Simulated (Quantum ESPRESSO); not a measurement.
**SiC (Moissanite 3C): modes at Γ and the response to a field**

Which modes does SiC (Moissanite 3C) have at the zone centre?

Program: Quantum ESPRESSO 7.5. Level of theory: DFT LDA, scalar-relativistic, plane waves, GBRV ultrasoft pseudopotentials. Results are calculated unless marked as measured.

The experiments to compare with:

For SiC, 3C polytype (zincblende) (single crystals from silicon oxide and carbon black reaction at 2800 K, annealed in air), “On melting of silicon carbide under pressure” (2012, arxiv:1210.3244) quotes earlier work: lattice constant a (a of cubic 3C-SiC starting crystals) 4.357 Å [Starting-material characterisation; no method, uncertainty or temperature given].

For SiC, cubic 3C zincblende (literature value), “Insight into the structural, elastic and electronic properties of a new orthorhombic 6O-SiC polytype” (2020, pmc:7200658) quotes earlier work: band gap (indirect gap) 2.4 eV [literature value; measurement temperature and method not stated]; Raman mode (TO) 796 cm⁻¹ at 300 K [natural crystal in rock pores].

For SiC, 3C (beta, cubic zinc blende) (literature average; scatter up to 0.2), “Infrared properties of SiC particles” (1999, arxiv:astro-ph/9903031) quotes earlier work: ε∞ (high-frequency dielectric constant) 6.49 [average of published experimental values; polytype label garbled in the row, 3C inferred …].

“Optical properties of silicon carbide for astrophysical applications I. New laboratory infrared reflectance spectra and optical constants” (2008, arxiv:0803.1210) reports for SiC, 3C (zinc blende), by FTIR reflectance, classical dispersion analysis (high-purity CVD 3C-SiC wafer, 292 K): infrared mode (TO at Gamma) about 797.5 cm⁻¹ [TO position from reflectance band and dispersion fit; imperfect surface polish].

## 1. The starting structure

The structure is cubic, space group F-43m (No. 216). The conventional cell has a = 4.358 Å, b = 4.358 Å, c = 4.358 Å, α = 90.00°, β = 90.00°, γ = 90.00°. Nearest to Si lie 4 C at 1.89 Å. Nearest to C lie 4 Si at 1.89 Å. Farther neighbours are not listed.

## 2. A probe with smearing

Before anything dear is run, a loose run with smearing shows whether this is a metal and how far the cell is from rest.

probe.in

```
 &control
    calculation='scf',
    prefix='x',
    outdir='./tmp',
    pseudo_dir='./pseudo',
    tprnfor=.true.,
    tstress=.true.,
    verbosity='high',
 /
 &system
    ibrav=0,
    nat=2,
    ntyp=2,
    ecutwfc=55.0,
    ecutrho=440.0,
    occupations='smearing',
    smearing='gaussian',
    degauss=0.01,
 /
 &electrons
    conv_thr=1.0d-07,
    mixing_beta=0.7,
    electron_maxstep=100,
 /
ATOMIC_SPECIES
 Si     28.0850  Si.upf
 C      12.0110  C.upf
CELL_PARAMETERS angstrom
    -2.179000000    0.000000000    2.179000000
     0.000000000    2.179000000    2.179000000
    -2.179000000    2.179000000    0.000000000
ATOMIC_POSITIONS crystal
 Si     0.000000000   0.000000000   0.000000000
 C      0.250000000   0.250000000   0.250000000
K_POINTS automatic
 8 8 8 0 0 0
```

The run is started by

```bash
> OMP_NUM_THREADS=1 mpirun -n 4 pw.x -nk 4 -in probe.in > probe.out
```

What it wrote:

```text
[banners, grids, parts of the stress and lines that vanish by symmetry left out]
Program PWSCF v.7.5
     Message from routine setup:
     using ibrav=0 with symmetry is DISCOURAGED, use correct ibrav instead
[...]
kinetic-energy cutoff     =      55.0000  Ry
     charge density cutoff     =     440.0000  Ry
     scf convergence threshold =      1.0E-07
[...]
Exchange-correlation= SLA  PZ   NOGX NOGC
                           (   1   1   0   0   0   0   0)
[...]
24 Sym. Ops. (no inversion) found
[...]
(     0          1          0      )
                  (     0          0          1      )
[...]
(  0.0000000  1.0000000  0.0000000 )
                  ( -0.0000000 -0.0000000  1.0000000 )
[...]
(     1          0         -1      )
                  (     0          0         -1      )
[...]
(  0.0000000  1.0000000  0.0000000 )
[...]
(    -1          0          1      )
                  (    -1          0          0      )
[...]
( -0.0000000 -0.0000000  1.0000000 )
                  (  0.0000000 -1.0000000 -0.0000000 )
[...]
number of k points=    29  Gaussian smearing, width (Ry)=  0.0100
[...]
End of self-consistent calculation
[...]
the Fermi energy is     9.9634 ev
!    total energy              =     -21.20012034 Ry
[...]
convergence has been achieved in   6 iterations
[...]
atom    1 type  1   force =     0.00000000    0.00000000    0.00000000
     atom    2 type  2   force =     0.00000000   -0.00000000   -0.00000000
[...]
Total force =     0.000000     Total SCF correction =     0.000000
[...]
total   stress  (Ry/bohr**3)                   (kbar)     P=      -44.20
[...]
XML data file, charge density, pseudopotentials, collected wavefunctions

   JOB DONE.
```

Run time: 2.1 s. Hardware: 4 MPI ranks of Arm Neoverse V1, shared host.

Numbers from this step:

* volume per atom: 10.35 Å³
* pressure: -4.42 GPa
* gap on the k-mesh: 1.317 eV

A gap of 1.3 eV opens on this mesh, so the crystal is taken as an insulator; the start stands at -4.4 GPa.

## 3. Relaxing the cell and atoms

The relaxation runs at a cutoff a fifth above that of the response, since stress converges more slowly with the basis than frequencies do. Forces and stress are brought to rest with tight thresholds.

relax.in

```
 &control
    calculation='vc-relax',
    prefix='x',
    outdir='./tmp',
    pseudo_dir='./pseudo',
    tprnfor=.true.,
    tstress=.true.,
    forc_conv_thr=2.0d-05,
    etot_conv_thr=1.0d-07,
    nstep=40,
 /
 &system
    ibrav=0,
    nat=2,
    ntyp=2,
    ecutwfc=66,
    ecutrho=528.0,
    occupations='fixed',
    nbnd=6,
 /
 &electrons
    conv_thr=1.0d-11,
    mixing_beta=0.7,
    electron_maxstep=100,
 /
 &ions
 /
 &cell
    press_conv_thr=0.2,
 /
ATOMIC_SPECIES
 Si     28.0850  Si.upf
 C      12.0110  C.upf
CELL_PARAMETERS angstrom
    -2.179000000    0.000000000    2.179000000
     0.000000000    2.179000000    2.179000000
    -2.179000000    2.179000000    0.000000000
ATOMIC_POSITIONS crystal
 Si     0.000000000   0.000000000   0.000000000
 C      0.250000000   0.250000000   0.250000000
K_POINTS automatic
 10 10 10 0 0 0
```

The run is started by

```bash
> OMP_NUM_THREADS=1 mpirun -n 4 pw.x -nk 4 -in relax.in > relax.out
```

What it wrote:

```text
[banners, grids, parts of the stress and lines that vanish by symmetry left out]
[banner, memory and clock lines left out]
Program PWSCF v.7.5

[...]
kinetic-energy cutoff     =      66.0000  Ry
     charge density cutoff     =     528.0000  Ry
     scf convergence threshold =      1.0E-11
[...]
energy convergence thresh.=      1.0E-07
     force convergence thresh. =      2.0E-05
     press convergence thresh. =      2.0E-01
     Exchange-correlation= SLA  PZ   NOGX NOGC
                           (   1   1   0   0   0   0   0)
[...]
24 Sym. Ops. (no inversion) found
[...]
number of k points=    47
[...]
End of self-consistent calculation
[...]
highest occupied, lowest unoccupied level (ev):     9.2180   10.5363
!    total energy              =     -21.20029009 Ry
[...]
convergence has been achieved in  11 iterations
[...]
atom    1 type  1   force =     0.00000000   -0.00000000    0.00000000
     atom    2 type  2   force =     0.00000000   -0.00000000    0.00000000
     Total force =     0.000000     Total SCF correction =     0.000000
[...]
total   stress  (Ry/bohr**3)                   (kbar)     P=      -45.10
[...]
number of bfgs steps    =   0
[...]
CELL_PARAMETERS (angstrom)
[...]
ATOMIC_POSITIONS (crystal)
Si               0.0000000000       -0.0000000000       -0.0000000000
C                0.2500000000        0.2500000000        0.2500000000
[...]
New effective cutoffs (rho, wfc):  536.14   67.01
[...]
End of self-consistent calculation
[...]
highest occupied, lowest unoccupied level (ev):     9.5086   10.8077
!    total energy              =     -21.20072035 Ry
[...]
convergence has been achieved in   8 iterations
[...]
atom    1 type  1   force =     0.00000000   -0.00000000    0.00000000
     atom    2 type  2   force =    -0.00000000    0.00000000   -0.00000000
     Total force =     0.000000     Total SCF correction =     0.000000
[...]
total   stress  (Ry/bohr**3)                   (kbar)     P=        5.93
[...]
number of bfgs steps    =   1
[...]
CELL_PARAMETERS (angstrom)
[...]
ATOMIC_POSITIONS (crystal)
Si               0.0000000000        0.0000000000       -0.0000000000
C                0.2500000000        0.2500000000        0.2500000000
[...]
New effective cutoffs (rho, wfc):  535.19   66.89
[...]
End of self-consistent calculation
[...]
highest occupied, lowest unoccupied level (ev):     9.4749   10.7762
!    total energy              =     -21.20072742 Ry
[...]
convergence has been achieved in   8 iterations
[...]
atom    1 type  1   force =    -0.00000000   -0.00000000   -0.00000000
     atom    2 type  2   force =     0.00000000    0.00000000    0.00000000
     Total force =     0.000000     Total SCF correction =     0.000000
[...]
total   stress  (Ry/bohr**3)                   (kbar)     P=       -0.18
[...]
number of bfgs steps    =   2
[...]
small trust_radius: resetting bfgs history
[...]
CELL_PARAMETERS (angstrom)
[...]
ATOMIC_POSITIONS (crystal)
Si              -0.0000000000       -0.0000000000        0.0000000000
C                0.2500000000        0.2500000000        0.2500000000
[...]
New effective cutoffs (rho, wfc):  535.22   66.89
[...]
End of self-consistent calculation
[...]
highest occupied, lowest unoccupied level (ev):     9.4761   10.7773
!    total energy              =     -21.20072743 Ry
[...]
convergence has been achieved in   5 iterations
[...]
atom    1 type  1   force =     0.00000000    0.00000000   -0.00000000
     atom    2 type  2   force =    -0.00000000   -0.00000000    0.00000000
     Total force =     0.000000     Total SCF correction =     0.000000
[...]
total   stress  (Ry/bohr**3)                   (kbar)     P=        0.03
[...]
bfgs converged in   4 scf cycles and   3 bfgs steps
[...]
End of BFGS Geometry Optimization
     Final enthalpy           =     -21.2007274311 Ry
     File ./tmp/x.bfgs deleted, as requested
[...]
CELL_PARAMETERS (angstrom)
[...]
ATOMIC_POSITIONS (crystal)
Si              -0.0000000000       -0.0000000000        0.0000000000
C                0.2500000000        0.2500000000        0.2500000000
[...]
Final scf calculation at the relaxed structure.
[...]
kinetic-energy cutoff     =      66.0000  Ry
     charge density cutoff     =     528.0000  Ry
     scf convergence threshold =      1.0E-13
[...]
press convergence thresh. =      2.0E-01
     Exchange-correlation= SLA  PZ   NOGX NOGC
                           (   1   1   0   0   0   0   0)
[...]
24 Sym. Ops. (no inversion) found
[...]
number of k points=    47
[...]
c_bands:  1 eigenvalues not converged
[...]
End of self-consistent calculation
[...]
highest occupied, lowest unoccupied level (ev):     9.4761   10.7773
!    total energy              =     -21.20071293 Ry
[...]
convergence has been achieved in  16 iterations
[...]
atom    1 type  1   force =    -0.00000000    0.00000000    0.00000000
     atom    2 type  2   force =     0.00000000    0.00000000    0.00000000
     Total force =     0.000000     Total SCF correction =     0.000000
[...]
total   stress  (Ry/bohr**3)                   (kbar)     P=        0.09
[...]
XML data file, charge density, pseudopotentials, collected wavefunctions
```

Wall time 12 s (4 MPI ranks).

Step by step:

```tsv
step	energy less that of the first step (eV)	largest force (eV/Å)	pressure (GPa)	volume (Å³)
1	0.0000	0.0000	-4.51	20.69
2	-0.0059	0.0000	0.59	20.22
3	-0.0059	0.0000	-0.02	20.27
4	-0.0059	0.0000	0.00	20.27
5	-0.0058	0.0000	0.01	20.27
```

```tsv
conventional cell, symmetrised	before	after	change
a (Å)	4.358	4.328	-0.7 %
b (Å)	4.358	4.328	-0.7 %
c (Å)	4.358	4.328	-0.7 %
volume (Å³/atom)	10.35	10.14	-2.0 %
```

The relaxed structure:

```xyz
2
Lattice="-2.1641 0.0000 2.1641 0.0000 2.1641 2.1641 -2.1641 2.1641 0.0000" Properties=species:S:1:pos:R:3 pbc="T T T"
Si    0.0000    0.0000    0.0000
C    -1.0821    1.0821    1.0821
```

The last row of the table of steps is pw.x's closing run on a basis chosen anew for the final cell, so its energy can jump.

This step gave:

- volume per atom: 10.14 Å³
- pressure: 0.009 GPa
- gap on the k-mesh: 1.301 eV

The volume changes by -2.0 % from the cell with which this run began.

## 4. Ground state

Perturbation theory inherits every error of the wavefunctions, so the threshold is set near the limit of the arithmetic. With a gap, occupations are fixed, which also allows the response to an electric field.

scf.in

```
 &control
    calculation='scf',
    prefix='x',
    outdir='./tmp',
    pseudo_dir='./pseudo',
    tprnfor=.true.,
    tstress=.true.,
 /
 &system
    ibrav=0,
    nat=2,
    ntyp=2,
    ecutwfc=55.0,
    ecutrho=440.0,
    occupations='fixed',
    nbnd=6,
 /
 &electrons
    conv_thr=1.0d-12,
    mixing_beta=0.7,
    electron_maxstep=100,
 /
ATOMIC_SPECIES
 Si     28.0850  Si.upf
 C      12.0110  C.upf
CELL_PARAMETERS angstrom
    -2.164146840    0.000000000    2.164146840
     0.000000000    2.164146840    2.164146840
    -2.164146840    2.164146840    0.000000000
ATOMIC_POSITIONS crystal
 Si     0.000000000   0.000000000   0.000000000
 C      0.250000000   0.250000000   0.250000000
K_POINTS automatic
 12 12 12 0 0 0
```

The run is started by

```bash
> OMP_NUM_THREADS=1 mpirun -n 4 pw.x -nk 4 -in scf.in > scf.out
```

What it wrote:

```text
[banners, grids, parts of the stress and lines that vanish by symmetry left out]
[banner, memory and clock lines left out]
Program PWSCF v.7.5

[...]
kinetic-energy cutoff     =      55.0000  Ry
     charge density cutoff     =     440.0000  Ry
     scf convergence threshold =      1.0E-12
[...]
Exchange-correlation= SLA  PZ   NOGX NOGC
                           (   1   1   0   0   0   0   0)
[...]
24 Sym. Ops. (no inversion) found
[...]
number of k points=    72
[...]
End of self-consistent calculation
[...]
highest occupied, lowest unoccupied level (ev):     9.4761   10.7773
!    total energy              =     -21.20063059 Ry
[...]
convergence has been achieved in  13 iterations
[...]
atom    1 type  1   force =     0.00000000    0.00000000    0.00000000
     atom    2 type  2   force =    -0.00000000   -0.00000000   -0.00000000
     Total force =     0.000000     Total SCF correction =     0.000000
[...]
total   stress  (Ry/bohr**3)                   (kbar)     P=        0.85
[...]
XML data file, charge density, pseudopotentials, collected wavefunctions
```

The job ended after 4.2 s (4 MPI ranks).

Numbers from this step:

| Quantity | Value |
| --- | --- |
| pressure | 0.085 GPa |

The cell stands at 0.085 GPa, close enough for phonons.

(Continued in part 2 of 2.)

[Host names and launcher messages were left out of these logs when they were recorded.]

[Logs are printed without paths, hosts, clocks, repeated set-up lines and the standing remarks that a program may print on its own settings, such as how far it seeks lower states.]

[Hosts, paths, dates, database ids (printed as entryN), source tags and the programs' standing remarks are cut or masked in the printed files.]
